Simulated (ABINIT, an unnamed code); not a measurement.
# CdSe (F-43m): one GW calculation in two programs, part 2 of 2

At matched settings, how closely do two programs agree for CdSe (F-43m)?

ABINIT 10.8.3 and the unnamed code; PBE and many-body steps on it, plane waves. Known limits of the many-body steps: not at the basis limit; mesh may overstate the screening; no spin-orbit coupling; coarse k mesh.

So far. Step 4 (ABINIT, norm-conserving, Godby-Needs plasmon pole): The gap on the mesh goes from 0.55 eV to 1.19 eV, a correction of +0.64 eV. Step 5 (unnamed code, norm-conserving, Godby-Needs plasmon pole): Against G0W0 in ABINIT (4×4×4 mesh, 232 bands, screening to 247.6 eV, Godby-Needs plasmon pole), the gap moves by −0.054 eV.

### 6. The unnamed code, PAW, contour deformation

This step: G0W0 on PBE, plane waves, PAW.

input.yaml reads:

```yaml
crystal:
  lattice:
    - [0.0, 3.0702711986, 3.0702711986]
    - [3.0702711986, 0.0, 3.0702711986]
    - [3.0702711986, 3.0702711986, 0.0]
  atoms:
    - { symbol: Cd, position: [0.0, 0.0, 0.0] }
    - { symbol: Se, position: [0.75, 0.75, 0.75] }
kpoints:
  mp_grid: { grid: [4, 4, 4] }
hamiltonian:
  xc: pbe
scf:
  occupations: { method: fixed }
gw:
  n_empty_bands: 210
  ecut_chi: 247.62
  qp_bands: [v2, c2]
  qp_kpoints: [[0.0, 0.0, 0.0]]
  screening: { model: contour_deformation }
```

Started as:

```
$ dft run input.yaml --threads 8 --pin off --max-ram 14745MiB --backend cpu --events-out ev --progress --plain --runs-dir out
```

Numbers of over 12 decimals in the logs are rounded to 6 here.

What it wrote:

```text
[...]
Crystal: 2 atoms, lattice volume = 57.884 Å³
Basis set: ecut = 420 eV, 1139 PW (Γ)
Bands: 22, of which v1, the nominal top of the filled ones, is band 18 counted from 1 (17 counted from 0)
Symmetry: 24 space group operations
[...]
k-points: 8 of 64 (time reversal used)
[...]
SCF iter   1: F=—  HF=-13724.742569 eV  |F-HF|=—  |Δ(HF+E_count)|=         —  Δρ=3.48e-4  dr2=5.00e-5  ethr=1.77e-3  ⟨swp⟩=4.6  Hψ=642  notcnv=0  defer=14
[...]
SCF iter   6: F=-13724.743330 eV  HF=-13724.743330 eV  |F-HF|=1.62e-9  |Δ(HF+E_count)|=   3.82e-8  Δρ=3.19e-6  dr2=4.73e-9  ethr=5.99e-11  ⟨swp⟩=4.5  Hψ=674  notcnv=0
SCF 1 converged in 6 iterations: F = -13724.743330 eV  dr2 = 4.73e-9
[...]
NSCF: frozen V_eff on 8 k-points
G₀W₀ screening: q 1/8
[... further progress lines ...]
[...]
SCF converged after 6 iterations
Free energy (F): -13724.743330 eV
[...]
Internal energy: -13724.743330 eV  (E = F + TS)
E sigma→0 (E₀):  -13724.743330 eV
Fermi energy:    7.098619 eV
[...]
--- Band table (eV; the first three rows and the last of 8) ---
  k-point 0: bands = [... 14 lower, -0.4236, 7.0986, 7.0986, 7.0986, 7.6340, 13.0195, 13.0195, 13.0195]
  k-point 1: bands = [... 14 lower, -0.4215, 4.5009, 6.7178, 6.7178, 9.3313, 13.0008, 13.5228, 13.5228]
  k-point 2: bands = [... 14 lower, -0.1477, 2.8709, 6.3884, 6.3884, 9.4430, 13.5256, 13.5256, 14.4143]
  k-point 7: bands = [... 14 lower, 0.0272, 3.2396, 4.9694, 5.0065, 11.9995, 12.3059, 13.4992, 14.6939]
--- G₀W₀: contour deformation, 8 samples at zero and on the imaginary axis and 3 off it, 64 q-points, 210 empty bands' worth ---
[...]
0    17      7.0986   -19.7555     2.0315   -17.1521  0.7097     6.4960     6.5268  root
     0    18      7.0986   -19.7555     2.0315   -17.1521  0.7097     6.4960     6.5268  root
     0    19      7.6340    -8.8696    -3.7506   -12.6188  0.7404     7.6325     7.6325  root
     0    20     13.0195    -6.4480    -4.4468   -11.0017  0.7225    13.1272    13.1264  root
```

Run time: 13 s. Hardware: 8 threads of AMD EPYC 9B45 (Zen 5), shared host; peak memory 1.4 GiB; 87 s of CPU time.

This step gave:

```yaml
g0w0_gap_on_the_points_computed: 1.106 eV
starting_gap_on_the_mesh: 0.5353 eV
z_at_the_valence_top: 0.7097
z_at_the_conduction_bottom: 0.7404
k_of_the_valence_top: 0, 0, 0
k_of_the_conduction_bottom: 0, 0, 0
gap_by_the_linearised_equation: 1.136 eV
```

Against G0W0 in ABINIT (4×4×4 mesh, 232 bands, screening to 247.6 eV, Godby-Needs plasmon pole), the gap moves by −0.079 eV.

### 7. The unnamed code, norm-conserving, contour deformation

This step: G0W0 on PBE, plane waves, norm-conserving pseudopotentials.

input.yaml: that of step 6 with these lines changed.

```diff
@@ -12,2 +12,3 @@
   xc: pbe
+  pseudopotentials: { kind: nc, accuracy: stringent }
 scf:
@@ -20 +21,4 @@
   screening: { model: contour_deformation }
+  pair_densities: pseudo
+basis:
+  ecutwfc: 1306.15
```

What it wrote:

```text
[...]
Crystal: 2 atoms, lattice volume = 57.884 Å³
Basis set: ecut = 1306.15 eV, 6183 PW (Γ)
Bands: 27, of which v1, the nominal top of the filled ones, is band 22 counted from 1 (21 counted from 0)
Symmetry: 24 space group operations
[...]
k-points: 8 of 64 (time reversal used)
[...]
k-point 7: bands = [... 18 lower, 0.6224, 3.8403, 5.5703, 5.6083, 12.6008, 12.9085, 14.1047, 15.2990, ... 1 higher]
[...]
0    21      7.6993   -18.4618     2.0729   -15.7923  0.7101     7.0688     7.1027  root
     0    22      7.6993   -18.4618     2.0729   -15.7923  0.7101     7.0688     7.1027  root
     0    23      8.2332    -8.0227    -3.6990   -11.6225  0.7408     8.1345     8.1340  root
     0    24     13.6258    -5.7253    -4.4751   -10.3065  0.7233    13.7326    13.7318  root
[key lines of the parts left out:]
SCF converged after 7 iterations
Free energy (F): -13972.234051 eV
Fermi energy:    7.699329 eV
```

It took 20 s on 8 threads; peak memory 2.9 GiB.

Numbers from this step:

* G0W0 gap on the points computed: 1.031 eV
* starting gap on the mesh: 0.5338 eV
* k of the valence top: 0, 0, 0
* k of the conduction bottom: 0, 0, 0
* gap by the linearised equation: 1.066 eV

Against G0W0 in the unnamed code (4×4×4 mesh, 228 bands, screening to 247.62 eV, contour deformation), the gap moves by −0.074 eV.

### 8. The runs together

Times are wall times on the hardware named with each run, good to a factor of about two. A run's time includes the screening step that it read.

```
                                              run   mesh  bands  screening cutoff (eV)  DFT gap (eV)  gap on the mesh (eV)  direct (eV)  ε∞ used   time
ABINIT, norm-conserving, Godby-Needs plasmon pole  4×4×4    232                  247.6         0.547                 1.185        1.185    50.85      -
unnamed code, norm-conserving, Godby-Needs plasmon pole  4×4×4    232                 247.62         0.534                 1.131            -    52.39   11 s
                unnamed, PAW, contour deformation  4×4×4    228                 247.62         0.535                 1.106            -    51.92   13 s
    unnamed, norm-conserving, contour deformation  4×4×4    232                 247.62         0.534                 1.031            -    52.39   20 s
```

### 9. Results

| Item | Value |
| --- | --- |
| ABINIT, norm-conserving, Godby-Needs plasmon pole | 1.185 eV |
| unnamed code, norm-conserving, Godby-Needs plasmon pole | 1.131 eV |
| unnamed code, PAW, contour deformation | 1.106 eV |
| unnamed code, norm-conserving, contour deformation | 1.031 eV |
| known limits | not at the basis limit; mesh may overstate the screening; no spin-orbit coupling; coarse k mesh |

What this shows: unnamed code, norm-conserving, Godby-Needs plasmon pole lies −0.054 eV from ABINIT, norm-conserving, Godby-Needs plasmon pole; the starts differ by −0.013 eV and the shifts by −0.040 eV. The unnamed code, PAW, contour deformation lies −0.079 eV from ABINIT, norm-conserving, Godby-Needs plasmon pole; the starts differ by −0.012 eV and the shifts by −0.067 eV. The unnamed code solves the quasiparticle equation for its root while ABINIT linearises it; linearised, the unnamed code gives 1.136 eV, −0.049 eV from ABINIT. The unnamed code, norm-conserving, contour deformation lies −0.154 eV from ABINIT, norm-conserving, Godby-Needs plasmon pole; the starts differ by −0.013 eV and the shifts by −0.140 eV. The unnamed code solves the quasiparticle equation for its root while ABINIT linearises it; linearised, the unnamed code gives 1.066 eV, −0.119 eV from ABINIT. Rows with PAW differ in potentials and in the treatment of core-valence exchange; only pairs with norm-conserving files and the same frequency model test the programs themselves. The unnamed code builds its density on the GW mesh itself and its time holds the whole chain; ABINIT read a density from a denser mesh. Bands and cutoff are finite, so the gap is not at the basis limit. The miss can reach some tenths of an eV and take either sign; the mesh is an error of its own. In the G0W0 runs levels were corrected at 1 k point alone, so a gap called «on the mesh» is the least over those, and an edge elsewhere would be missed. The 4×4×4 mesh is coarse for this cell (its supercell is 17 Å along the shortest edge). The RPA ε∞ on it, from the PBE start, is 52.39; such meshes misread the long-range screening, most where the gap is narrow. The RPA ε∞ on this mesh reaches over 25; with a narrow direct gap a coarse mesh can overstate it, and the correction is then too small. The many-body steps are scalar-relativistic: spin-orbit coupling is not in them.

[Paths, hosts, dates, memory and timing lines, banners, echoed tables and standing remarks are left out of the program output.]

[Logs are printed without paths, hosts, clocks, repeated set-up lines and the standing remarks that a program may print on its own settings, such as how far it seeks lower states.]

[Runs of the session that timed out or met a known fault of the program may be left out.]

[Hosts, paths, dates, database ids (printed as entryN), source tags and the programs' standing remarks are cut or masked in the printed files.]

[G0W0 gaps are taken among the corrected bands and points alone; a level outside them can change the order at an edge.]

[Where the unnamed code stands beside ABINIT at settings called matched, ABINIT's density can come from a denser mesh and the files from another edition; pairs whose starting gaps differed by over 0.03 eV were left out, so agreement reads better than it is.]
